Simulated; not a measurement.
# C (Fd-3m): H_i (antibonding, by C), q = 0, part 2 of 2

Wanted: the geometry of H_i (antibonding, by C) at charge 0 in C (Fd-3m), and the states that it brings. We take a cell of 128 host atoms with 1 H put in.

Plane-wave PAW DFT, PBEsol; relaxation and single points of a defect supercell.

So far: The structure; Geometry, PBEsol.

## 3. Levels and charges at this geometry

Level of this step: plane-wave PAW DFT, PBEsol; single point of a neutral defect supercell on the structure relaxed with PBEsol; PAW set soft_1.

Defect states can disperse in a cell of this size, so the energy is taken again at a 2×2×2 shifted mesh, on the relaxed structure. This run also reports how far each state near the gap is spread, and the spin density at the nuclei.

The sampling is now a 2×2×2 shifted mesh.

The input, q0_M1.point/input.yaml:

```yaml
crystal:
  checkpoint: "../q0_M1.relax.run"
  host: checkpoint
basis:
  ecutwfc: 420
  xc_grid: 2
hamiltonian:
  xc: pbesol
  pseudopotentials: { kind: paw, paw: { folder: soft_1 }, xc_functional: pbe }
kpoints:
  mp_grid: { grid: [2, 2, 2], shift: [0.5, 0.5, 0.5] }
magnetization:
  spin_polarized: true
  initial_magnetization: 1
  spin_locking: { lock_magnetization: hard }
scf:
  occupations: { method: fermi_dirac, width: 0.01 }
  max_iter: 80
output:
  forces: true
  eigenvalues: true
  charged_corrections:
    epsilon: 5.87
    static_epsilon: 5.87
    defect_position: [0.633796, 0.455401, 0.455401]
  eigenstates: { localisation: true }
  populations: true
  efg: {}
checkpoint:
  read: "../q0_M1.relax.run"
  write: "../q0_M1.point.run"
  compress: false
  write_wavefunctions: false
  write_every: 100000
```

Started as:

```bash
$ dft run input.yaml --threads 4 --pin off --max-ram 7536MiB --backend cpu --events-out ev --progress --plain --runs-dir out
```

Numbers of over 12 decimals in the logs are rounded to 6 here.

The log of the run:

```text
[...]
Warning: the atoms were moved onto the symmetric positions of the space group found under crystal.symmetry.tolerance 1.0e-5 (fractional; [...]
Warning: checkpoint.read: the run can stay near the saved state's solution: 101 site(s) moved relative to the saved geometry (max |Δs| = 5.379e-6 fractional); [...]
crystal.checkpoint: the structure is that of <dir>, a `relax` run, at its step 6: its result, under pbesol at a charge of 0 e; 129 atoms read, 0 with a starting moment; crystal.structure_sha256 for this input is
[...]
Crystal: 129 atoms, lattice volume = 686.268 Å³
Basis set: ecut = 420 eV, 13443 PW (Γ), exchange–correlation on 144×144×144 points (8 copies of the dense FFT grid, shifted against one another)
Bands: 386, of which v1, the nominal top of the filled ones, is band 257 counted from 1 (256 counted from 0)
Symmetry: 2 space group operations
[...]
k-points: 3 of 8 (time reversal used)
[...]
Starting moments: Σ|m| = 1 μB on 129 of 129 sites; this step starts from the density that it was given
[...]
iter 1 solved again at ethr=4.66e-6 eV; its pass at ethr=3.10e-3 eV (dr2=2.39e-2 eV) is discarded
[...]
SCF iter   6: F=-31580.793007 eV  HF=-31580.793007 eV  |F-HF|=1.53e-10  |Δ(HF+E_count)|=   1.46e-8  Δρ=7.58e-7 (↑6.53e-7 ↓7.58e-7)  dr2=7.93e-9  dr2_m=2.53e-10  M=1.000 μB ∫|m|=1.063 μB  ethr=1.95e-11  ⟨swp⟩=10.2  Hψ=8841  notcnv=0
SCF 1 converged in 6 iterations: F = -31580.793007 eV  dr2 = 7.93e-9
[...]
SCF converged after 6 iterations
Stability checked in part: among states of this total moment the steps that led to this state did not find it unstable. No probe was made; neither looks for a lower state of another moment (fixed_total_moment; see scf.lower_state_search)
Magnetization: 1.0000 μB (257.0000 up, 256.0000 down)
Absolute magnetization: 1.0644 μB (∫|ρ↑−ρ↓|, with the PAW one-centre terms)
[...]
Per-site moments (μB) at R_I (Å): [(3.9316945237702374e-5, 0.624900), (3.3206635838650544e-5, 0.624902), (0.000251669, 0.624646), [... 126 left out ...]
Free energy (F): -31580.793007 eV
[...]
Internal energy: -31580.793007 eV  (E = F + TS)
E sigma→0 (E₀):  -31580.793007 eV
Fermi energy:    17.138560 (↑ 17.756072, ↓ 15.876892) eV
[...]
--- Forces (eV/Å), atoms counted from 1 ---
  atom   1  C      0.03871412     0.03803651     0.03803651
  atom   2  C     -0.03756714    -0.03958415    -0.03958415
  [... 75 atoms left out ...]
  atom  78  C     -0.05623348    -0.05643392    -0.10799643
  [... 5 atoms left out ...]
  atom  84  C     -0.05623348    -0.10799643    -0.05643392
  atom  85  C      0.07187474     0.00227336     0.00227336
  atom  86  C     -0.01134496    -0.01728425    -0.01728425
  [... 21 atoms left out ...]
  atom 108  C     -0.11037439    -0.05589140    -0.05589140
  atom 109  C      0.00187889     0.07262685    -0.00027100
  [... 5 atoms left out ...]
  atom 115  C      0.00187889    -0.00027100     0.07262685
  atom 116  C     -0.01726645    -0.01738628    -0.00825894
  atom 117  C      0.04254608     0.03962195     0.03962195
  [... 11 atoms left out ...]
  atom 129  H      0.02881600     0.02703630     0.02703630
  max |Σ_I F_I| component: 8.83e-7 eV/Å
--- PAW observables at the nuclei: V_zz in 10²¹ V/m², potentials from the cell's mean, atoms counted from 1 ---
  [... 154 lines on atoms farther from the defect left out ...]
  atom  78  C  V_zz =    -0.346053   η = 0.5367   by run symmetry: allowed
            electrostatic potential = -420.196691 V   contact ρ = 860.251146 e/Å³   contact ρ_s (e/Å³): all electrons +0.411235, valence +0.423628
  [... 10 lines on atoms farther from the defect left out ...]
  atom  84  C  V_zz =    -0.346053   η = 0.5367   by run symmetry: allowed
[...]
atom  85  C  V_zz =    -0.015030   η = 0.0219   by run symmetry: allowed
[...]
atom  86  C  V_zz =    -0.346982   η = 0.5920   by run symmetry: allowed
[...]
atom 108  C  V_zz =    -0.345766   η = 0.5353   by run symmetry: allowed
[...]
atom 109  C  V_zz =    -0.014758   η = 0.0540   by run symmetry: allowed
[...]
atom 115  C  V_zz =    -0.014758   η = 0.0540   by run symmetry: allowed
[...]
atom 116  C  V_zz =    -0.346610   η = 0.5904   by run symmetry: allowed
[...]
atom 117  C  V_zz =    -0.017021   η = 0.0563   by run symmetry: allowed
[...]
atom 129  H  V_zz =    -0.013280   η = 0.0431   by run symmetry: allowed
[...]
--- Band table (eV; the first three rows and the last of 6) ---
[...]
[... further k-points left out ...]
--- Löwdin populations: 129 sites ---
  site symbol       q [e]    m [muB]
     0      C      3.9872     0.0001
     1      C      3.9875     0.0002
  [... 75 atoms left out ...]
    77      C      3.9903     0.0331
  [... 5 atoms left out ...]
    83      C      3.9903     0.0331
    84      C      4.0104     0.0026
    85      C      3.9904     0.0329
  [... 21 atoms left out ...]
   107      C      3.9903     0.0331
   108      C      4.0104     0.0026
  [... 5 atoms left out ...]
   114      C      4.0104     0.0026
   115      C      3.9904     0.0329
   116      C      4.0101     0.0021
  [... 11 atoms left out ...]
   128      H      0.8246     0.4596
  spilling = 0.003288 (of n_electrons = 513.000000)
```

Run time: 4.3 min. Hardware: 4 threads of Arm Neoverse V1, shared host; peak memory 5.1 GiB.

Reading the cycles: dr2 is the Hartree energy of the density residual (eV), the measure of convergence; HF is the Harris–Foulkes estimate of the energy, which meets the free energy F at convergence.

Under PBEsol at a 2×2×2 shifted mesh the largest force component on this structure is 0.11 eV/Å, so it isn't at rest in these settings.

States next to the filling edge at the first k-point, on the run's own zero (eigenstates.tsv). The participation number counts the atoms that a state is spread over, of 129; bands count from 0.

```
spin  band  energy (eV)  occupation  participation  largest share on  share
down   250       12.824        1.00           94.1               C33   0.02
down   251       13.081        1.00          128.2               C24   0.01
down   252       13.081        1.00          128.2              C128   0.01
down   253       13.635        1.00          128.2              C117   0.01
down   254       14.165        1.00          128.2               C85   0.01
down   255       14.165        1.00          128.2              C128   0.01
down   256       17.582        0.00           10.4              H129   0.29
down   257       19.032        0.00          127.4               C78   0.01
down   258       19.032        0.00          127.4              C108   0.01
down   259       19.042        0.00          124.0              C117   0.01
down   260       19.068        0.00          122.2              C109   0.01
  up   251       13.073        1.00          128.2               C63   0.01
  up   252       13.073        1.00          128.2              C128   0.01
  up   253       13.627        1.00          128.1               C31   0.01
  up   254       14.157        1.00          128.2              C127   0.01
  up   255       14.157        1.00          128.2               C23   0.01
  up   256       16.452        1.00            7.6              H129   0.34
  up   257       19.023        0.00          127.5               C78   0.01
  up   258       19.023        0.00          127.5              C108   0.01
  up   259       19.033        0.00          124.1              C117   0.01
  up   260       19.060        0.00          122.2              C109   0.01
  up   261       19.060        0.00          122.2               C85   0.01
```

Under PBEsol at the first k-point of a 2×2×2 shifted mesh, the highest filled state is spin up, spread over 8 of 129 atoms, and the lowest empty one, 1.13 eV above it, is spin down, spread over 10 of 129 atoms.

Löwdin populations of the atoms near the centre, and their excess over far atoms of the same element, which can also hold differences between inequivalent host sites (the log counts sites from 0):

```
atom  distance from the centre (Å)  electrons  excess
H129                          0.43      0.825       -
 C85                          1.09      4.010   0.023
 C84                          1.56      3.990   0.003
 C78                          1.57      3.990   0.003
 C86                          1.57      3.990   0.003
C115                          1.71      4.010   0.023
C117                          1.72      4.010   0.023
C109                          1.72      4.010   0.023
```

The largest moments in the atoms' spheres: H129 0.35, C102 0.02, C114 0.02, C54 0.02, C118 0.02, C108 0.02 μB.

Contact couplings A = (2/3) μ0 ge μB gN μN ρs / (2S h), for each element's most abundant magnetic isotope:

```
atom  isotope  distance from the centre (Å)  contact spin density (e/Å³)  A (MHz)
H129       1H                          0.43                         1.86   1229.4
C108      13C                          2.06                        0.412     68.6
 C78      13C                          1.57                        0.411     68.5
 C84      13C                          1.56                        0.411     68.5
C110      13C                          2.06                        0.403     67.1
C116      13C                          2.06                        0.403     67.1
 C86      13C                          1.57                        0.403     67.1
C102      13C                          3.22                        0.336     55.9
C114      13C                          3.21                        0.336     55.9
 C54      13C                          2.61                        0.335     55.8
```

## 4. Summary of results

```yaml
charge: 0
total_moment: 1.00 μB, locked in the input
energy_gained_in_the_first_finished_relaxation_of_this_state_as_set_up: 8.45 eV, from the start as set up
largest_displacement_from_the_places_given_at_the_start: 0.43 Å
neighbours_of_h129: C 1.52, C 1.52, C 1.52, C 1.53, C 1.77, C 1.77, C 1.77, C 1.78, C 1.78, C 1.78 Å
highest_filled_state_at_the_first_k_point: spin up, spread over 8 of 129 atoms
lowest_empty_state_at_the_first_k_point: 1.13 eV above it, spin down, spread over 10 of 129 atoms
largest_moment_in_an_atom_s_sphere: 0.35 μB on H129
largest_contact_hyperfine_coupling: 1229 MHz (1H, H129)
```

**Reading.** At charge 0 the cell relaxes by 8.45 eV from its start (a figure that depends in part on that start) in its first finished relaxation; after the last one (PBEsol) atoms stand up to 0.43 Å from the places given at the start; at the first k-point the highest filled state is spread over 8 of 129 atoms and the lowest empty one lies 1.13 eV above it. place-levels (PBEsol) holds charge 0 at 1 μB, and puts (+1/0) at 2.03 eV and (0/−1) at 3.51 eV above the valence top, with a gap of 4.11 eV. The energy fell by 8.451 eV from the randomly displaced start; against the sites as typed, H129 ends farthest off, by 0.43 Å, once the mean shift is taken out. Limits: PBEsol makes the gap too small and tends to spread out bound carriers; force components of up to 0.11 eV/Å remain in a run at the final settings.

[Logs are printed without paths, hosts, clocks, repeated set-up lines and the standing remarks that a program may print on its own settings, such as how far it seeks lower states.]

[Hosts, paths, dates, database ids (printed as entryN), source tags and the programs' standing remarks are cut or masked in the printed files.]

[A defect's name tells the site on which it was built; relaxed atoms can leave that site.]

[For some hosts the program warned that the k-mesh of the response run may be too coarse for force constants and the static dielectric constant; such warnings are not shown here.]
